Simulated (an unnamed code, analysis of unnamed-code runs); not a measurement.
# Na2WO4 (Fd-3m): O_i (6-fold void), q = −2

Wanted: the geometry of O_i (6-fold void) at charge −2 in Na2WO4 (Fd-3m), and the states that it brings. We take a cell of 56 host atoms with 1 O put in.

Main program and level: unnamed code; plane-wave PAW DFT, PBEsol; relaxation and single points of a defect supercell at fixed charge in a uniform background.

## 1. Set-up

The cell holds 57 atoms: 16 Na, 8 W and 33 O. Cell: a = 9.109 Å, b = 9.109 Å, c = 9.109 Å, α = 90.0°, β = 90.0°, γ = 90.0°. It derives from Na2WO4 (space group Fd-3m). Nearest the centre at fractional (0.625, 0.398, 0.352): O57 at 0.00 Å, O31 at 1.99 Å, O52 at 1.99 Å, W19 at 1.99 Å, W24 at 1.99 Å, O39 at 2.20 Å, O53 at 2.20 Å, O35 at 2.39 Å. The cell carries charge −2.

The host's dielectric constants go in as inputs: 2.86 for the electrons alone, 6.10 with the ions, from a response run on this crystal (DFPT, PBEsol) at that run's own cell.

The cell's shortest repeat is 9.1 Å.

## 2. Relaxation, PBEsol

Each atom starts 0.05 Å or so off its site in a random direction: a symmetric start keeps its symmetry, and would miss off-centre moves and Jahn–Teller distortions. Forces are taken at the zone centre alone. The cell holds 2 electrons more than the neutral one, with a uniform background that keeps it neutral on the whole.

File qm2.relax_smeared/input.yaml:

```yaml
crystal:
  lattice:
    - [9.10882359, 0.0, 0.0]
    - [0.0, 9.10882359, 0.0]
    - [0.0, 0.0, 9.10882359]
  atoms:
    - { symbol: Na, position: [0.125, 0.375, 0.375] }
    - { symbol: Na, position: [0.125, 0.875, 0.875] }
    - { symbol: Na, position: [0.625, 0.375, 0.875] }
    - { symbol: Na, position: [0.625, 0.875, 0.375] }
    - { symbol: Na, position: [0.375, 0.125, 0.375] }
    - { symbol: Na, position: [0.375, 0.625, 0.875] }
    - { symbol: Na, position: [0.875, 0.125, 0.875] }
    - { symbol: Na, position: [0.875, 0.625, 0.375] }
    - { symbol: Na, position: [0.375, 0.375, 0.125] }
    - { symbol: Na, position: [0.375, 0.875, 0.625] }
    - { symbol: Na, position: [0.875, 0.375, 0.625] }
    - { symbol: Na, position: [0.875, 0.875, 0.125] }
    - { symbol: Na, position: [0.125, 0.125, 0.125] }
    - { symbol: Na, position: [0.125, 0.625, 0.625] }
    - { symbol: Na, position: [0.625, 0.125, 0.625] }
    - { symbol: Na, position: [0.625, 0.625, 0.125] }
    - { symbol: W, position: [0.25, 0.25, 0.75] }
    - { symbol: W, position: [0.25, 0.75, 0.25] }
    - { symbol: W, position: [0.75, 0.25, 0.25] }
    - { symbol: W, position: [0.75, 0.75, 0.75] }
    - { symbol: W, position: [0.0, 0.0, 0.5] }
    - { symbol: W, position: [0.0, 0.5, 0.0] }
    - { symbol: W, position: [0.5, 0.0, 0.0] }
    - { symbol: W, position: [0.5, 0.5, 0.5] }
    - { symbol: O, position: [0.36327612, 0.13672388, 0.63672388] }
    - { symbol: O, position: [0.36327612, 0.63672388, 0.13672388] }
    - { symbol: O, position: [0.86327612, 0.13672388, 0.13672388] }
    - { symbol: O, position: [0.86327612, 0.63672388, 0.63672388] }
    - { symbol: O, position: [0.13672388, 0.36327612, 0.63672388] }
    - { symbol: O, position: [0.13672388, 0.86327612, 0.13672388] }
    - { symbol: O, position: [0.63672388, 0.36327612, 0.13672388] }
    - { symbol: O, position: [0.63672388, 0.86327612, 0.63672388] }
    - { symbol: O, position: [0.13672388, 0.13672388, 0.86327612] }
    - { symbol: O, position: [0.13672388, 0.63672388, 0.36327612] }
    - { symbol: O, position: [0.63672388, 0.13672388, 0.36327612] }
    - { symbol: O, position: [0.63672388, 0.63672388, 0.86327612] }
    - { symbol: O, position: [0.36327612, 0.36327612, 0.86327612] }
    - { symbol: O, position: [0.36327612, 0.86327612, 0.36327612] }
    - { symbol: O, position: [0.86327612, 0.36327612, 0.36327612] }
    - { symbol: O, position: [0.86327612, 0.86327612, 0.86327612] }
    - { symbol: O, position: [0.38672388, 0.11327612, 0.11327612] }
    - { symbol: O, position: [0.38672388, 0.61327612, 0.61327612] }
    - { symbol: O, position: [0.88672388, 0.11327612, 0.61327612] }
    - { symbol: O, position: [0.88672388, 0.61327612, 0.11327612] }
    - { symbol: O, position: [0.11327612, 0.38672388, 0.11327612] }
    - { symbol: O, position: [0.11327612, 0.88672388, 0.61327612] }
    - { symbol: O, position: [0.61327612, 0.38672388, 0.61327612] }
    - { symbol: O, position: [0.61327612, 0.88672388, 0.11327612] }
    - { symbol: O, position: [0.11327612, 0.11327612, 0.38672388] }
    - { symbol: O, position: [0.11327612, 0.61327612, 0.88672388] }
    - { symbol: O, position: [0.61327612, 0.11327612, 0.88672388] }
    - { symbol: O, position: [0.61327612, 0.61327612, 0.38672388] }
    - { symbol: O, position: [0.38672388, 0.38672388, 0.38672388] }
    - { symbol: O, position: [0.38672388, 0.88672388, 0.88672388] }
    - { symbol: O, position: [0.88672388, 0.38672388, 0.88672388] }
    - { symbol: O, position: [0.88672388, 0.88672388, 0.38672388] }
  supercell: [1, 1, 1]
  defects:
    - { interstitial: { symbol: O, position: [0.625, 0.398085, 0.351915] } }
total_charge: -2
basis:
  ecutwfc: 420
  xc_grid: 2
hamiltonian:
  xc: pbesol
  pseudopotentials: { kind: paw, paw: { folder: soft_1 }, xc_functional: pbe }
kpoints:
  mp_grid: { grid: [1, 1, 1] }
scf:
  occupations: { method: fermi_dirac, width: 0.01 }
  max_iter: 80
output:
  forces: true
  charged_corrections: { epsilon: 2.86, static_epsilon: 6.1 }
relax:
  f_tol: 0.01
  max_steps: 80
  random_displacement: { amplitude: 0.05, seed: 8671 }
checkpoint:
  write: "../qm2.relax_smeared.run"
  compress: false
  write_wavefunctions: true
  write_every: 100000
```

The run is started by

```bash
$ dft run input.yaml --threads 4 --pin off --max-ram 11304MiB --backend cpu --events-out ev --progress --plain --runs-dir out
```

Numbers of over 12 decimals in the logs are rounded to 6 here.

Output:

```text
[... repeated set-up lines and file paths are left out, and long positions are rounded to six places ...]
Engine: dft, aarch64-unknown-linux-gnu
Pseudopotentials: kind: paw
Pseudopotential: Na, paw, valence charge 9, recommended cutoff 420 eV (normal), soft_1/Na.paw
Pseudopotential: W, paw, valence charge 14, recommended cutoff 420 eV (normal), soft_1/W.paw
Pseudopotential: O, paw, valence charge 6, recommended cutoff 420 eV (normal), soft_1/O.paw
Functional definition: PBEsol
  exchange = pbesol_x
  correlation = pbesol_c
Crystal: 57 atoms, lattice volume = 755.765 Å³
Basis set: ecut = 420 eV, 14771 PW (Γ), exchange–correlation on 128×128×128 points (8 copies of the dense FFT grid, shifted against one another)
Bands: 285, of which v1, the nominal top of the filled ones, is band 228 counted from 1 (227 counted from 0)
Symmetry: 1 space group operations
k-points: 1
Non-local potential: Na, projectors of the file, l = 0: 3, l = 1: 2, l = 2: 1
Non-local potential: W, projectors of the file, l = 0: 3, l = 1: 2, l = 2: 2, l = 3: 1
Non-local potential: O, projectors of the file, l = 0: 2, l = 1: 2, l = 2: 1
PAW form: soft (Blöchl's): semilocal exchange-correlation on the pseudo side does not see the compensation charge
PAW frozen core: Na, regenerated for the run's functional, and the local potential with it (the file was generated under x = pbe(κ = 0.804, μ = 0.219515), c = pbe(β = 0.066725))
PAW frozen core: W, regenerated for the run's functional, and the local potential with it (the file was generated under x = pbe(κ = 0.804, μ = 0.219515), c = pbe(β = 0.066725))
PAW frozen core: O, regenerated for the run's functional, and the local potential with it (the file was generated under x = pbe(κ = 0.804, μ = 0.219515), c = pbe(β = 0.066725))
PAW one-centre angular grid: Na, 110 points (default); XC on 64 Gauss nodes
PAW one-centre angular grid: W, 590 points (default); XC on 64 Gauss nodes
PAW one-centre angular grid: O, 110 points (default); XC on 64 Gauss nodes
Initial density: superposition of atomic densities (chi_scale 0.1, normalization cell, long waves kept (reshape's long-wave potential 0.28 eV rms))
Initial wavefunctions: pseudopotential atomic-orbital guess
Functional: x = pbesol(κ = 0.804, μ = 0.123457), c = pbesol(β = 0.046)
SCF iter   1: F=—  HF=-124238.060845 eV  |F-HF|=—  |Δ(HF+E_count)|=         —  Δρ=1.01e-1  dr2=1.38e2  ethr=3.10e-3  ⟨swp⟩=6.0  Hψ=995  notcnv=0
preconditioner: auto → Resta (q_TF=auto, 2.508 Å⁻¹)  ε∞=3.9  [insulator: Δε(μ)=0.445 eV  Ē_g=12.882 eV  σ=0.010 eV  W_gap=1.00  n_scr=202 (ndim 8)  ℏωp=21.9 eV  f_vac=0.000  D(μ)=0.00/eV (n_scr^D=0)  ε∞_Penn≈3.9]
SCF iter   2: F=—  HF=-124205.637152 eV  |F-HF|=—  |Δ(HF+E_count)|=    3.24e1  Δρ=7.09e-2  dr2=5.44e1  ethr=3.10e-3  ⟨swp⟩=3.0  Hψ=574  notcnv=0  defer=44
SCF iter   3: F=—  HF=-124200.912901 eV  |F-HF|=—  |Δ(HF+E_count)|=    4.72e0  Δρ=2.52e-2  dr2=6.45e0  ethr=3.10e-3  ⟨swp⟩=3.0  Hψ=519  notcnv=0  defer=44
SCF iter   4: F=—  HF=-124199.561880 eV  |F-HF|=—  |Δ(HF+E_count)|=    1.35e0  Δρ=4.63e-2  dr2=3.15e1  ethr=1.42e-3  ⟨swp⟩=3.0  Hψ=356  notcnv=0  defer=44  recentre
SCF iter   5: F=—  HF=-124199.020432 eV  |F-HF|=—  |Δ(HF+E_count)|=   5.41e-1  Δρ=1.03e-2  dr2=8.86e-1  ethr=1.42e-3  ⟨swp⟩=2.0  Hψ=330  notcnv=0  defer=44
SCF iter   6: F=—  HF=-124198.805874 eV  |F-HF|=—  |Δ(HF+E_count)|=   2.15e-1  Δρ=3.40e-3  dr2=1.33e-1  ethr=1.94e-4  ⟨swp⟩=3.0  Hψ=356  notcnv=0  defer=44
SCF iter   7: F=—  HF=-124198.796369 eV  |F-HF|=—  |Δ(HF+E_count)|=   9.50e-3  Δρ=1.35e-3  dr2=2.81e-2  ethr=2.91e-5  ⟨swp⟩=2.0  Hψ=341  notcnv=0  defer=44
SCF iter   8: F=—  HF=-124198.794939 eV  |F-HF|=—  |Δ(HF+E_count)|=   1.43e-3  Δρ=7.03e-4  dr2=8.01e-3  ethr=6.16e-6  ⟨swp⟩=2.0  Hψ=244  notcnv=0  defer=44
SCF iter   9: F=—  HF=-124198.794509 eV  |F-HF|=—  |Δ(HF+E_count)|=   4.30e-4  Δρ=3.83e-4  dr2=2.34e-3  ethr=1.76e-6  ⟨swp⟩=2.0  Hψ=242  notcnv=0  defer=44
SCF iter  10: F=—  HF=-124198.801585 eV  |F-HF|=—  |Δ(HF+E_count)|=   7.08e-3  Δρ=2.23e-4  dr2=7.83e-4  ethr=5.13e-7  ⟨swp⟩=1.0  Hψ=241  notcnv=0  defer=44
SCF iter  11: F=—  HF=-124198.801545 eV  |F-HF|=—  |Δ(HF+E_count)|=   3.96e-5  Δρ=1.10e-4  dr2=1.98e-4  ethr=1.72e-7  ⟨swp⟩=1.0  Hψ=241  notcnv=0  defer=44
SCF iter  12: F=—  HF=-124198.801532 eV  |F-HF|=—  |Δ(HF+E_count)|=   1.33e-5  Δρ=1.87e-5  dr2=2.99e-6  ethr=4.33e-8  ⟨swp⟩=2.0  Hψ=244  notcnv=0  defer=44
SCF iter  13: F=-124198.801532 eV  HF=-124198.801532 eV  |F-HF|=1.11e-7  |Δ(HF+E_count)|=   4.38e-8  Δρ=5.46e-6  dr2=1.69e-7  ethr=5.48e-10  ⟨swp⟩=4.0  Hψ=764  notcnv=0
SCF 1 converged in 13 iterations: F = -124198.801532 eV  dr2 = 1.69e-7
  greatest PAW one-centre occupation: 1.000 electrons in one spin orbital (limit 2), on the W atom at site 18 (counted from 0), in its partial waves of l = 0
relax step   1: F+E_penalty+E_count = -124198.80153206 eV  Δ(F+E_penalty+E_count) = +0.000e0 eV  max|allowed force component| = 6.508e0 eV/Å  Δτ_max = 0.0000 Å  (13 SCF iters, dr2 threshold 2.50e-6 eV, accepted)
[... the SCF cycles and remarks between the steps are left out from here to the last step ...]
relax step   2: F+E_penalty+E_count = -124203.52799981 eV  Δ(F+E_penalty+E_count) = -4.726e0 eV  max|allowed force component| = 2.561e0 eV/Å  Δτ_max = 0.1949 Å  (7 SCF iters, dr2 threshold 1.00e-4 eV, accepted)
relax step   3: F+E_penalty+E_count = -124204.68483289 eV  Δ(F+E_penalty+E_count) = -1.157e0 eV  max|allowed force component| = 4.917e-1 eV/Å  Δτ_max = 0.2000 Å  (7 SCF iters, dr2 threshold 1.00e-4 eV, accepted)
relax step   4: F+E_penalty+E_count = -124204.90173943 eV  Δ(F+E_penalty+E_count) = -2.169e-1 eV  max|allowed force component| = 8.460e-1 eV/Å  Δτ_max = 0.2000 Å  (7 SCF iters, dr2 threshold 1.51e-5 eV, accepted)
relax step   5: F+E_penalty+E_count = -124205.01104878 eV  Δ(F+E_penalty+E_count) = -1.093e-1 eV  max|allowed force component| = 1.680e-1 eV/Å  Δτ_max = 0.2000 Å  (6 SCF iters, dr2 threshold 4.47e-5 eV, accepted)
relax step   6: F+E_penalty+E_count = -124205.01314762 eV  Δ(F+E_penalty+E_count) = -2.099e-3 eV  max|allowed force component| = 2.054e-1 eV/Å  Δτ_max = 0.2000 Å  (9 SCF iters, dr2 threshold 1.76e-6 eV, accepted)
relax step   7: F+E_penalty+E_count = -124205.05484069 eV  Δ(F+E_penalty+E_count) = -4.169e-2 eV  max|allowed force component| = 1.797e-1 eV/Å  Δτ_max = 0.2000 Å  (8 SCF iters, dr2 threshold 2.64e-6 eV, accepted)
relax step   8: F+E_penalty+E_count = -124205.07297893 eV  Δ(F+E_penalty+E_count) = -1.814e-2 eV  max|allowed force component| = 7.061e-2 eV/Å  Δτ_max = 0.1279 Å  (7 SCF iters, dr2 threshold 2.47e-5 eV, accepted)
relax step   9: F+E_penalty+E_count = -124205.06868606 eV  Δ(F+E_penalty+E_count) = +4.293e-3 eV  max|allowed force component| = 9.480e-2 eV/Å  Δτ_max = 0.0993 Å  (7 SCF iters, dr2 threshold 7.70e-7 eV, rejected (line search))
relax step  10: F+E_penalty+E_count = -124205.07561577 eV  Δ(F+E_penalty+E_count) = -2.637e-3 eV  max|allowed force component| = 1.298e-2 eV/Å  Δτ_max = 0.0364 Å  (9 SCF iters, accepted)
SCF iter   1: F=—  HF=-124205.072142 eV  |F-HF|=—  |Δ(HF+E_count)|=         —  Δρ=5.82e-4  dr2=1.43e-3  ethr=2.80e-6  ⟨swp⟩=5.0  Hψ=669  notcnv=0  defer=41
SCF iter   2: F=—  HF=-124205.071877 eV  |F-HF|=—  |Δ(HF+E_count)|=   2.64e-4  Δρ=3.24e-4  dr2=4.54e-4  ethr=3.13e-7  ⟨swp⟩=2.0  Hψ=329  notcnv=0  defer=41
SCF iter   3: F=—  HF=-124205.071819 eV  |F-HF|=—  |Δ(HF+E_count)|=   5.86e-5  Δρ=2.36e-4  dr2=4.04e-4  ethr=9.95e-8  ⟨swp⟩=2.0  Hψ=462  notcnv=0  defer=41
SCF iter   4: F=—  HF=-124205.071748 eV  |F-HF|=—  |Δ(HF+E_count)|=   7.04e-5  Δρ=2.59e-5  dr2=3.20e-6  ethr=8.87e-8  ⟨swp⟩=2.0  Hψ=374  notcnv=0  defer=41
SCF iter   5: F=—  HF=-124205.075795 eV  |F-HF|=—  |Δ(HF+E_count)|=   4.05e-3  Δρ=2.14e-5  dr2=2.40e-6  ethr=7.02e-10  ⟨swp⟩=2.0  Hψ=464  notcnv=0  defer=41
SCF iter   6: F=—  HF=-124205.075795 eV  |F-HF|=—  |Δ(HF+E_count)|=   5.33e-7  Δρ=9.69e-6  dr2=3.85e-7  ethr=5.27e-10  ⟨swp⟩=2.0  Hψ=356  notcnv=0  defer=41
SCF iter   7: F=—  HF=-124205.075796 eV  |F-HF|=—  |Δ(HF+E_count)|=   5.64e-7  Δρ=4.34e-6  dr2=1.13e-7  ethr=2.19e-11  ⟨swp⟩=4.0  Hψ=836  notcnv=0
SCF iter   8: F=-124205.075796 eV  HF=-124205.075796 eV  |F-HF|=1.83e-8  |Δ(HF+E_count)|=   6.14e-8  Δρ=1.75e-6  dr2=2.21e-8  ethr=2.19e-11  ⟨swp⟩=3.0  Hψ=737  notcnv=0
SCF 11 converged in 8 iterations: F = -124205.075796 eV  dr2 = 2.21e-8
relax step  11: F+E_penalty+E_count = -124205.07579568 eV  Δ(F+E_penalty+E_count) = -1.799e-4 eV  max|allowed force component| = 2.345e-3 eV/Å  Δτ_max = 0.0118 Å  (8 SCF iters, accepted)
NSCF: frozen V_eff on 1 k-points
the band table was solved once a step of the walk had ended and its energy, with any forces and stress, was formed, with the checks that follow a solve (1036 applications of the Hamiltonian). They found nothing against the state; [...]
SCF converged after 8 iterations
Free energy (F): -124205.075796 eV
Harris-Foulkes:  -124205.075796 eV  (|F-HF|=1.83e-8)
Internal energy: -124205.075796 eV  (E = F + TS)
E sigma→0 (E₀):  -124205.075796 eV
Fermi energy:    7.746923 eV
--- Per-component energies (eV) ---
  E_band       = -5790.313023
  E_kinetic    = 10721.851766
  E_local      = -42392.189352  (includes V_loc(G=0)·N_el)
  E_nonlocal   = 6030.938154
  E_hartree    = 14871.459928
  E_xc         = -5043.679385
  E_vxc        = -5594.098694  (∫ρ·V_xc dr)
  E_paw        = -77321.778162  (= ΣΔE_a)
  E_vpaw       = -4299.760183  (= ΣTr[D̂ρ^β])
  E_aug_tail   = 0.027419  (compensation charges beyond the density's cutoff)
  E_ewald      = -31075.520627
  E_core_change = 3.814464  (= ΣΔE_core)
  E_smearing   = -0.000000  (= −TS)
  E_closure    = 0.000000  (closes the sum)
  E_deformation_potential = -28.529795  (in the stress; not in F)
  Σ components = -124205.075796   (vs F -124205.075796, Δ=0.00e0)
--- Forces (eV/Å), atoms counted from 1 ---
  atom   1  Na    -0.00013964    -0.00003147     0.00016407
  atom   2  Na    -0.00020667     0.00001853     0.00012523
  [... 13 atoms left out ...]
  atom  16  Na    -0.00034309     0.00018771     0.00007369
  [... 2 atoms left out ...]
  atom  19  W      0.00129911    -0.00076712    -0.00099132
  [... 4 atoms left out ...]
  atom  24  W     -0.00091005     0.00195576     0.00136221
  [... 6 atoms left out ...]
  atom  31  O     -0.00048179     0.00008600     0.00032612
  [... 3 atoms left out ...]
  atom  35  O     -0.00008400    -0.00002176    -0.00001998
  [... 3 atoms left out ...]
  atom  39  O     -0.00000820    -0.00073948    -0.00074382
  [... 7 atoms left out ...]
  atom  47  O     -0.00069924    -0.00002896     0.00112772
  [... 4 atoms left out ...]
  atom  52  O     -0.00137447     0.00099305    -0.00016548
  atom  53  O      0.00024383    -0.00034242    -0.00028780
  [... 3 atoms left out ...]
  atom  57  O      0.00234472    -0.00126773    -0.00040516
  max |Σ_I F_I| component: 2.65e-4 eV/Å
--- Charged-cell corrections in eV (Makov–Payne, q = -2.000 e, ε = 6.100) ---
  F (periodic)     = -124205.075796  (uncorrected; the corrections below are reported, never added to it)
  E_corr1          = +1.470600  (monopole, q²α_M/2εL)
  F Makov-Payne    = -124203.605196  (F + E_corr1; no measured alignment; for a localised charge, not one spread in a band: unchecked)
  no potential alignment in this run, which stands beside a crystal: run the host's input off dft write-host-input, and read the two finished runs by dft place-levels (neither reads a slab, a wire or a sheet, whose cell leaves a vacuum)
--- Band table (eV) ---
  k-point 0: bands = ["-68.6826", "-68.6422", "-68.6417", "-68.6347", [... 277 left out ...] "14.4026", "14.4912", "14.5444", "14.6171"]
--- Relaxed structure (11 steps of the walk, 10 accepted, 0 SCFs on fresh bases) ---
  F+E_penalty+E_count = -124205.07579568 eV   max|allowed force component| = 2.345e-3 eV/Å
  atoms:
    - { symbol: Na, position: [0.134190, 0.378566, 0.376200] }
    - { symbol: Na, position: [0.128849, 0.875479, 0.870352] }
    [... 13 atoms left out ...]
    - { symbol: Na, position: [0.621777, 0.609434, 0.142503] }
    [... 2 atoms left out ...]
    - { symbol: W, position: [0.743982, 0.264162, 0.255126] }
    [... 4 atoms left out ...]
    - { symbol: W, position: [0.508171, 0.496637, 0.490993] }
    [... 6 atoms left out ...]
    - { symbol: O, position: [0.641599, 0.337561, 0.099161] }
    [... 3 atoms left out ...]
    - { symbol: O, position: [0.633522, 0.141898, 0.365466] }
    [... 3 atoms left out ...]
    - { symbol: O, position: [0.899414, 0.338072, 0.357984] }
    [... 7 atoms left out ...]
    - { symbol: O, position: [0.612918, 0.387420, 0.622710] }
    [... 4 atoms left out ...]
    - { symbol: O, position: [0.566567, 0.679179, 0.433366] }
    - { symbol: O, position: [0.376051, 0.387478, 0.386588] }
    [... 3 atoms left out ...]
    - { symbol: O, position: [0.656558, 0.448882, 0.341662] }
```

Wall time 50 s (4 threads of Arm Neoverse V1, shared host); peak memory 0.99 GiB.

The steps of the relaxation:

| step | energy less that of the first step (eV) | largest force component (eV/Å) |
| --- | --- | --- |
| 1 | 0.0000 | 6.5082 |
| 2 | -4.7265 | 2.5607 |
| 3 | -5.8833 | 0.4917 |
| 4 | -6.1002 | 0.8460 |
| 5 | -6.2095 | 0.1680 |
| 6 | -6.2116 | 0.2054 |
| 7 | -6.2533 | 0.1797 |
| 8 | -6.2714 | 0.0706 |
| 9 | -6.2672 | 0.0948 |
| 10 | -6.2741 | 0.0130 |
| 11 | -6.2743 | 0.0023 |

Relaxation step 9 was tried and not accepted.

The atoms that moved most (Å, from the sites as typed, ahead of the random displacement, the mean shift of all atoms taken out):

| atom | dx | dy | dz | length |
| --- | --- | --- | --- | --- |
| O52 | -0.423 | 0.605 | 0.426 | 0.852 |
| O57 | 0.290 | 0.468 | -0.093 | 0.558 |
| O31 | 0.047 | -0.229 | -0.341 | 0.414 |
| Na10 | 0.172 | -0.331 | -0.174 | 0.411 |
| O39 | 0.332 | -0.224 | -0.047 | 0.403 |
| O42 | -0.087 | -0.279 | 0.083 | 0.304 |
| Na4 | 0.059 | 0.206 | -0.065 | 0.224 |
| Na8 | -0.173 | -0.137 | 0.026 | 0.222 |

The largest force component ends at 0.0023 eV/Å, within the tolerance of 0.01 eV/Å. The energy fell by 6.27 eV, counted from the randomly displaced start.

Neighbours of O57 at the end:

| atom | distance (Å) |
| --- | --- |
| W24 | 1.966 |
| W19 | 2.022 |
| Na16 | 2.352 |
| Na8 | 2.353 |
| O52 | 2.402 |
| O31 | 2.434 |
| O39 | 2.436 |
| O53 | 2.647 |
| O47 | 2.651 |

[end of part 1 of 2]

[Logs are printed without paths, hosts, clocks, repeated set-up lines and the standing remarks that a program may print on its own settings, such as how far it seeks lower states.]

[Hosts, paths, dates, database ids (printed as entryN), source tags and the programs' standing remarks are cut or masked in the printed files.]

[A defect's name tells the site on which it was built; relaxed atoms can leave that site.]

[For some hosts the program warned that the k-mesh of the response run may be too coarse for force constants and the static dielectric constant; such warnings are not shown here.]
